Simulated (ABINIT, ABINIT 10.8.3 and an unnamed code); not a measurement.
# Do two plane-wave codes agree on Rb2SiF6 (Fm-3m)?

At matched settings, how closely do two programs agree for Rb2SiF6 (Fm-3m)?

Program: ABINIT 10.8.3 and the unnamed code. Level of theory: LDA and many-body steps on it, plane waves. Results are calculated unless marked as measured.

### Step 1. The structure

The structure is cubic, space group Fm-3m (No. 225). Conventional cell: a = 8.353 Å, b = 8.353 Å, c = 8.353 Å, α = 90.00°, β = 90.00°, γ = 90.00°. Nearest to Rb lie 12 F at 2.98 Å. Nearest to Si lie 6 F at 1.70 Å. Nearest to F lie 1 Si at 1.70 Å and 4 Rb at 2.98 Å. Farther neighbours and most contacts between anions are not listed.

Structure file:

```cif
data_structure
_symmetry_space_group_name_H-M 'P 1'
_symmetry_Int_Tables_number 1
_cell_length_a 5.9067
_cell_length_b 5.9067
_cell_length_c 5.9067
_cell_angle_alpha 60.000
_cell_angle_beta 60.000
_cell_angle_gamma 60.000
_cell_volume 145.72
loop_
_atom_site_label
_atom_site_type_symbol
_atom_site_fract_x
_atom_site_fract_y
_atom_site_fract_z
_atom_site_occupancy
Rb1 Rb 0.75000 0.75000 0.75000 1
Rb2 Rb 0.25000 0.25000 0.25000 1
Si3 Si 0.00000 0.00000 0.00000 1
F4 F 0.79623 0.20377 0.79623 1
F5 F 0.20377 0.20377 0.79623 1
F6 F 0.79623 0.79623 0.20377 1
F7 F 0.20377 0.79623 0.20377 1
F8 F 0.20377 0.79623 0.79623 1
F9 F 0.79623 0.20377 0.20377 1
```

The cell and positions are those that the Materials Project relaxed with its own functionals (PBE, PBE+U or r2SCAN), kept fixed.

### Step 2. Empty states on the mesh, 2×2×2 mesh, 294 bands

This step: ABINIT 10.8.3; DFT, LDA, plane waves, norm-conserving pseudopotentials.

The sums over transitions need many empty states on a uniform mesh; this step solves for them.

The input, run.abi:

```
acell 3*1.0 Angstrom
rprim 
  -0.000000000000 4.176641685600 4.176641685600
  4.176641685600 -0.000000000000 4.176641685600
  4.176641685600 4.176641685600 -0.000000000000
ntypat 3
znucl 37 14 9
natom 9
typat 1 1 2 3 3 3 3 3 3
xred 
  0.750000000000 0.750000000000 0.750000000000
  0.250000000000 0.250000000000 0.250000000000
  0.000000000000 0.000000000000 0.000000000000
  0.796226170000 0.203773830000 0.796226170000
  0.203773830000 0.203773830000 0.796226170000
  0.796226170000 0.796226170000 0.203773830000
  0.203773830000 0.796226170000 0.203773830000
  0.203773830000 0.796226170000 0.796226170000
  0.796226170000 0.203773830000 0.203773830000
pp_dirpath "pseudos"
pseudos "Rb.upf, Si.upf, F.upf"
ecut 36
ngkpt 2 2 2
nshiftk 1
shiftk 0 0 0
kptopt 1
chksymbreak 0
iscf -2
irdden 1
istwfk *1
nband 294
nbdbuf 26
tolwfr 1e-09
nstep 60
prtvol 0
indata_prefix "in"
outdata_prefix "out"
tmpdata_prefix "tmp"
```

Launch:

```sh
> OMP_NUM_THREADS=1 mpirun -n 3 abinit run.abi > log
```

Numbers of over 12 decimals in the logs are rounded to 6 here.

Output:

```text
.Version 10.8.3 of ABINIT. v10.8.2 released Aug 2026.

 Symmetries : space group Fm -3 m (#225); Bravais cF (face-center cubic)
[... echo of the input left out ...]
== DATASET  1 ==================================================================
-   mpi_nproc: 3, omp_nthreads: 1 (-1 if OMP is not activated)

--- !DatasetInfo
iteration_state: {dtset: 1, }
dimensions: {natom: 9, nkpt: 3, mband: 294, nsppol: 1, nspinor: 1, nspden: 1, mpw: 10190, }
cutoff_energies: {ecut:  36.0, pawecutdg:  -1.0, }
[...]
2.85269    2.85269    2.85269    2.88365    2.88365    2.88365    2.88937    2.89073
   2.89073    2.89074    2.89771    2.89771    2.89772    2.94472    2.96593    2.96634
   2.96761    2.97136    2.97196    2.98054    2.98557    2.98874
 prteigrs : prtvol=0 or 1, do not print more k-points.

== END DATASET(S) ==============================================================
================================================================================

 -outvars: echo values of variables after computation  --------
            nband         294
             nkpt           3
          spgroup         225
 [... the other variables as echoed above ...]

 Calculation completed.
```

It took 5.1 min on 3 MPI ranks of Intel Xeon Platinum 8259CL at 2.50GHz (Skylake/Cascade Lake), shared host; peak memory 0.47 GiB.

This step gave:

| Item | Value |
| --- | --- |
| gap | 7.149 eV |
| k of the valence top | 0, 0, 0 |
| k of the conduction bottom | 0, 0, 0 |
| least direct gap | 7.149 eV |
| k points computed | 3 |
| lowest point of the top converged band, above the valence top | 77.9976 eV |

On this mesh the gap is 7.149 eV.

The density comes from a self-consistent run that is not shown.

### Step 3. Screening, 2×2×2 mesh, 128 bands, screening to 114.3 eV

The RPA dielectric matrix is built and inverted for each q.

This step: RPA screening on LDA, plane waves, norm-conserving pseudopotentials.

run.abi: that of step 2 with these lines changed.

```diff
@@ -27,10 +27,11 @@
 chksymbreak 0
-iscf -2
-irdden 1
 istwfk *1
-nband 294
-nbdbuf 26
-tolwfr 1e-09
-nstep 60
-prtvol 0
+occopt 1
+irdwfk 1
+optdriver 3
+nband 128
+ecuteps 4.2
+inclvkb 2
+awtr 1
+symchi 1
 indata_prefix "in"
```

Launch:

```sh
> OMP_NUM_THREADS=1 mpirun -n 4 abinit run.abi > log
```

Output:

```text
.Version 10.8.3 of ABINIT. v10.8.2 released Aug 2026.

 Symmetries : space group Fm -3 m (#225); Bravais cF (face-center cubic)
[... echo of the input left out ...]
== DATASET  1 ==================================================================
-   mpi_nproc: 4, omp_nthreads: 1 (-1 if OMP is not activated)

--- !DatasetInfo
iteration_state: {dtset: 1, }
dimensions: {natom: 9, nkpt: 3, mband: 128, nsppol: 1, nspinor: 1, nspden: 1, mpw: 10190, }
cutoff_energies: {ecut:  36.0, pawecutdg:  -1.0, }
electrons: {nelect:   6.40000000E+01, charge:   0.00000000E+00, occopt:   1.00000000E+00, tsmear:   1.00000000E-02, }

 SCREENING: Calculation of the susceptibility and dielectric matrices

 Based on a program developped by R.W. Godby, V. Olevano, G. Onida, and L. Reining.
 Incorporated in ABINIT by V. Olevano, G.-M. Rignanese, and M. Torrent.
.Using double precision arithmetic ; gwpc =  8

[... cell and pseudopotentials left out ...]
--------------------------------------------------------------------------------

 ==== K-mesh for the wavefunctions ====
 Number of points in the irreducible wedge :     3
[... list of points left out ...]
 Together with 48 symmetry operations and time-reversal symmetry
 yields     8 points in the full Brillouin Zone.

 ==== Q-mesh for the screening function ====
 Number of points in the irreducible wedge :     3
[... list of points left out ...]
 Together with 48 symmetry operations and time-reversal symmetry
 yields     8 points in the full Brillouin Zone.

 setmesh: FFT mesh size selected  =    45x   45x   45
          total number of points  =        91125

 vcoul_init : cutoff-mode = AUXILIARY_FUNCTION
 q-points for optical limit:   1
     1)      0.000010    0.000020    0.000030

- screening: taking advantage of time-reversal symmetry
- Maximum band index for partially occupied states nbvw = 32
- Remaining bands to be divided among processors   nbcw = 96
- Number of bands treated by each node ~24

 Number of electrons calculated from density =   64.0000; Expected =   64.0000
 average of density, n =  0.065084
 r_s =    1.5422
 omega_plasma =   24.6089 [eV]

 calculating chi0 at frequencies [eV] :
  1    0.000000E+00    0.000000E+00
  2    0.000000E+00    2.460886E+01

--------------------------------------------------------------------------------
  q-point number  1        q = ( 0.000000, 0.000000, 0.000000) [r.l.u.]
--------------------------------------------------------------------------------
[... chi0 elements left out ...]
 For q-point:  0.000010 0.000020 0.000030
  dielectric constant =   1.9140
  dielectric constant without local fields =   2.1128

  Average fulfillment of the sum rule on Im[epsilon] for q-point    1 :     42.46  [%]
[... wings left out ...]
  q-point number  2        q = ( 0.500000, 0.000000, 0.000000) [r.l.u.]
--------------------------------------------------------------------------------
[... chi0 elements left out ...]
  Average fulfillment of the sum rule on Im[epsilon] for q-point    2 :     48.28  [%]

 [... 1 further q-points ...]
```

It took 53 s on 4 MPI ranks; peak memory 1.9 GiB.

Numbers from this step:

```
ε∞ with local fields, on this mesh, along the program's q direction : 1.914
the same without local fields                                       : 2.113
plasma frequency                                                    : 24.61 eV
plane waves in the screening matrix                                 : 411
```

Local fields lower ε∞ by 9 %. On a Γ-centred mesh this coarse the value itself is usually too large, while a short band sum pulls it down.

### Step 4. ABINIT, norm-conserving, Godby-Needs plasmon pole

The self-energy is evaluated for the states that the input lists, and the levels follow from it, in one-shot runs by the linearised quasiparticle equation.

This step: G0W0 on LDA, plane waves, norm-conserving pseudopotentials.

run.abi: that of step 3 with these lines changed.

```diff
@@ -30,8 +30,15 @@
 irdwfk 1
-optdriver 3
+optdriver 4
 nband 128
+gwcalctyp 0
+ecutsigx 36
+symsigma 1
+nkptgw 1
+kptgw 
+  0.0000000000 0.0000000000 0.0000000000
+bdgw 
+  30 35
 ecuteps 4.2
-inclvkb 2
-awtr 1
-symchi 1
+irdscr 1
+ppmodel 1
 indata_prefix "in"
```

Output:

```text
.Version 10.8.3 of ABINIT. v10.8.2 released Aug 2026.

 Symmetries : space group Fm -3 m (#225); Bravais cF (face-center cubic)
[... echo of the input left out ...]
== DATASET  1 ==================================================================
-   mpi_nproc: 4, omp_nthreads: 1 (-1 if OMP is not activated)

--- !DatasetInfo
iteration_state: {dtset: 1, }
dimensions: {natom: 9, nkpt: 3, mband: 128, nsppol: 1, nspinor: 1, nspden: 1, mpw: 10190, }
cutoff_energies: {ecut:  36.0, pawecutdg:  -1.0, }
electrons: {nelect:   6.40000000E+01, charge:   0.00000000E+00, occopt:   1.00000000E+00, tsmear:   1.00000000E-02, }

 SIGMA: Calculation of the GW corrections

 Based on a program developped by R.W. Godby, V. Olevano, G. Onida, and L. Reining.
 Incorporated in ABINIT by V. Olevano, G.-M. Rignanese, and M. Torrent.
.Using double precision arithmetic ; gwpc =  8

[... cell and pseudopotentials left out ...]
--------------------------------------------------------------------------------

 ==== K-mesh for the wavefunctions ====
 Number of points in the irreducible wedge :     3
[... list of points left out ...]
 Together with 48 symmetry operations and time-reversal symmetry
 yields     8 points in the full Brillouin Zone.

 ==== Q-mesh for screening function ====
 Number of points in the irreducible wedge :     3
[... list of points left out ...]
 Together with 48 symmetry operations and time-reversal symmetry
 yields     8 points in the full Brillouin Zone.

 vcoul_init : cutoff-mode = AUXILIARY_FUNCTION
 q-points for optical limit:   1
     1)      0.000010    0.000020    0.000030
 setmesh: FFT mesh size selected  =    64x   64x   64
          total number of points  =       262144

 Number of electrons calculated from density =   64.0000; Expected =   64.0000
 average of density, n =  0.065084
 r_s =    1.5422
 omega_plasma =   24.6089 [eV]

 === KS Band Gaps ===
  >>>> For spin  1
   Minimum direct gap =   7.1488 [eV], located at k-point      :   0.0000  0.0000  0.0000
   Fundamental gap    =   7.1488 [eV], Top of valence bands at :   0.0000  0.0000  0.0000
                                       Bottom of conduction at :   0.0000  0.0000  0.0000
 SIGMA fundamental parameters:
 PLASMON POLE MODEL  1
 number of plane-waves for SigmaX                10081
 number of plane-waves for SigmaC and W            411
 number of plane-waves for wavefunctions         10081
 number of bands                                   128
 number of independent spin polarizations            1
 number of spinorial components                      1
 number of k-points in IBZ                           3
 number of q-points in IBZ                           3
 number of symmetry operations                      48
 number of k-points in BZ                            8
 number of q-points in BZ                            8
 number of frequencies for dSigma/dE                 9
 frequency step for dSigma/dE [eV]                0.25
 number of omega for Sigma on real axis              0
 max omega for Sigma on real axis  [eV]           0.00
 zcut for avoiding poles [eV]                     0.10

 EPSILON^-1 parameters (SCR file):
 dimension of the eps^-1 matrix on file            411
 dimension of the eps^-1 matrix used               411
 number of plane-waves for wavefunctions         10081
 number of bands                                   128
 number of q-points in IBZ                           3
 number of frequencies                               2
 number of real frequencies                          1
 number of imag frequencies                          1

 matrix elements of self-energy operator (all in [eV])

 Perturbative Calculation

--- !SelfEnergy_ee
iteration_state: {dtset: 1, }
kpoint     : [   0.000,    0.000,    0.000, ]
spin       : 1
KS_gap     :    7.149
QP_gap     :   11.411
Delta_QP_KS:    4.262
data: !SigmaeeData |
     Band     E0 <VxcDFT>   SigX SigC(E0)      Z dSigC/dE  Sig(E)    E-E0       E
       30  -2.253 -22.863 -30.402   4.997   0.829  -0.207 -24.969  -2.106  -4.359
       31  -2.253 -22.863 -30.402   4.997   0.829  -0.207 -24.969  -2.106  -4.359
       32  -2.253 -22.863 -30.402   4.997   0.829  -0.207 -24.969  -2.106  -4.359
       33   4.896  -9.567  -4.782  -2.405   0.906  -0.104  -7.410   2.156   7.052
       34   7.486  -9.033  -3.872  -2.337   0.908  -0.101  -6.469   2.564  10.050
       35   7.486  -9.033  -3.872  -2.337   0.908  -0.101  -6.469   2.564  10.050

== END DATASET(S) ==============================================================
================================================================================

 -outvars: echo values of variables after computation  --------
           etotal      0.0000000000E+00
            nband         128
             nkpt           3
          spgroup         225
 [... the other variables as echoed above ...]

 Calculation completed.
```

Run time: 13 s. Hardware: 4 MPI ranks; peak memory 1.5 GiB; 51 s of CPU time.

Numbers from this step:

| Item | Value |
| --- | --- |
| G0W0 gap on the points computed | 11.41 eV |
| starting gap on the mesh | 7.149 eV |
| k of the valence top | 0, 0, 0 |
| k of the conduction bottom | 0, 0, 0 |
| Z at the valence top | 0.829 |
| Z at the conduction bottom | 0.906 |
| least direct G0W0 gap on the computed points | 11.41 eV |

The gap on the mesh goes from 7.15 eV to 11.41 eV, a correction of +4.26 eV.

### Step 5. Screening, 2×2×2 mesh, 128 bands, screening to 114.3 eV

This step: RPA screening on LDA, plane waves, norm-conserving pseudopotentials.

run.abi: that of step 4 with these lines changed.

```diff
@@ -30,15 +30,14 @@
 irdwfk 1
-optdriver 4
+optdriver 3
 nband 128
-gwcalctyp 0
-ecutsigx 36
-symsigma 1
-nkptgw 1
-kptgw 
-  0.0000000000 0.0000000000 0.0000000000
-bdgw 
-  30 35
 ecuteps 4.2
-irdscr 1
-ppmodel 1
+inclvkb 2
+awtr 1
+symchi 1
+gwcalctyp 2
+nfreqre 16
+freqremax 40 eV
+nfreqim 8
+spmeth 1
+nomegasf 120
 indata_prefix "in"
```

Output:

```text
.Version 10.8.3 of ABINIT. v10.8.2 released Aug 2026.

 Symmetries : space group Fm -3 m (#225); Bravais cF (face-center cubic)
[... echo of the input left out ...]
== DATASET  1 ==================================================================
-   mpi_nproc: 4, omp_nthreads: 1 (-1 if OMP is not activated)

--- !DatasetInfo
iteration_state: {dtset: 1, }
dimensions: {natom: 9, nkpt: 3, mband: 128, nsppol: 1, nspinor: 1, nspden: 1, mpw: 10190, }
cutoff_energies: {ecut:  36.0, pawecutdg:  -1.0, }
electrons: {nelect:   6.40000000E+01, charge:   0.00000000E+00, occopt:   1.00000000E+00, tsmear:   1.00000000E-02, }

 SCREENING: Calculation of the susceptibility and dielectric matrices

 Based on a program developped by R.W. Godby, V. Olevano, G. Onida, and L. Reining.
 Incorporated in ABINIT by V. Olevano, G.-M. Rignanese, and M. Torrent.
.Using double precision arithmetic ; gwpc =  8

[... cell and pseudopotentials left out ...]
--------------------------------------------------------------------------------

 ==== K-mesh for the wavefunctions ====
 Number of points in the irreducible wedge :     3
[... list of points left out ...]
 Together with 48 symmetry operations and time-reversal symmetry
 yields     8 points in the full Brillouin Zone.

 ==== Q-mesh for the screening function ====
 Number of points in the irreducible wedge :     3
[... list of points left out ...]
 Together with 48 symmetry operations and time-reversal symmetry
 yields     8 points in the full Brillouin Zone.

 setmesh: FFT mesh size selected  =    45x   45x   45
          total number of points  =        91125

 vcoul_init : cutoff-mode = AUXILIARY_FUNCTION
 q-points for optical limit:   1
     1)      0.000010    0.000020    0.000030

- screening: taking advantage of time-reversal symmetry
- Maximum band index for partially occupied states nbvw = 32
- Remaining bands to be divided among processors   nbcw = 96
- Number of bands treated by each node ~24

 Number of electrons calculated from density =   64.0000; Expected =   64.0000
 average of density, n =  0.065084
 r_s =    1.5422
 omega_plasma =   24.6089 [eV]

 calculating chi0 at frequencies [eV] :
  1    0.000000E+00    0.000000E+00
  2    2.666667E+00    0.000000E+00
  3    5.333333E+00    0.000000E+00
[...]
23    0.000000E+00    6.267448E+01
 24    0.000000E+00    8.824635E+01

--------------------------------------------------------------------------------
  q-point number  1        q = ( 0.000000, 0.000000, 0.000000) [r.l.u.]
--------------------------------------------------------------------------------
[... chi0 elements left out ...]
  [... further frequencies ...]

 No. of calculated frequencies >  15, stop printing
 For q-point:  0.000010 0.000020 0.000030
  dielectric constant =   1.9143
  dielectric constant without local fields =   2.1132

  Average fulfillment of the sum rule on Im[epsilon] for q-point    1 :     42.46  [%]
[... wings left out ...]
  q-point number  2        q = ( 0.500000, 0.000000, 0.000000) [r.l.u.]
--------------------------------------------------------------------------------
[... chi0 elements left out ...]
  [... further frequencies ...]

 No. of calculated frequencies >  15, stop printing
  Average fulfillment of the sum rule on Im[epsilon] for q-point    2 :     48.29  [%]

 [... 1 further q-points ...]
```

Run time: 71 s. Hardware: 4 MPI ranks; peak memory 2.8 GiB.

This step gave:

```yaml
eps_infinity_with_local_fields_on_this_mesh_along_the_program_s_q_direction: 1.914
the_same_without_local_fields: 2.113
plasma_frequency: 24.61 eV
plane_waves_in_the_screening_matrix: 411
```

[end of part 1 of 2]

[Paths, hosts, dates, memory and timing lines, banners, echoed tables and standing remarks are left out of the program output.]

[Logs are printed without paths, hosts, clocks, repeated set-up lines and the standing remarks that a program may print on its own settings, such as how far it seeks lower states.]

[Runs of the session that timed out or met a known fault of the program may be left out.]

[Hosts, paths, dates, database ids (printed as entryN), source tags and the programs' standing remarks are cut or masked in the printed files.]

[G0W0 gaps are taken among the corrected bands and points alone; a level outside them can change the order at an edge.]

[Where the unnamed code stands beside ABINIT at settings called matched, ABINIT's density can come from a denser mesh and the files from another edition; pairs whose starting gaps differed by over 0.03 eV were left out, so agreement reads better than it is.]
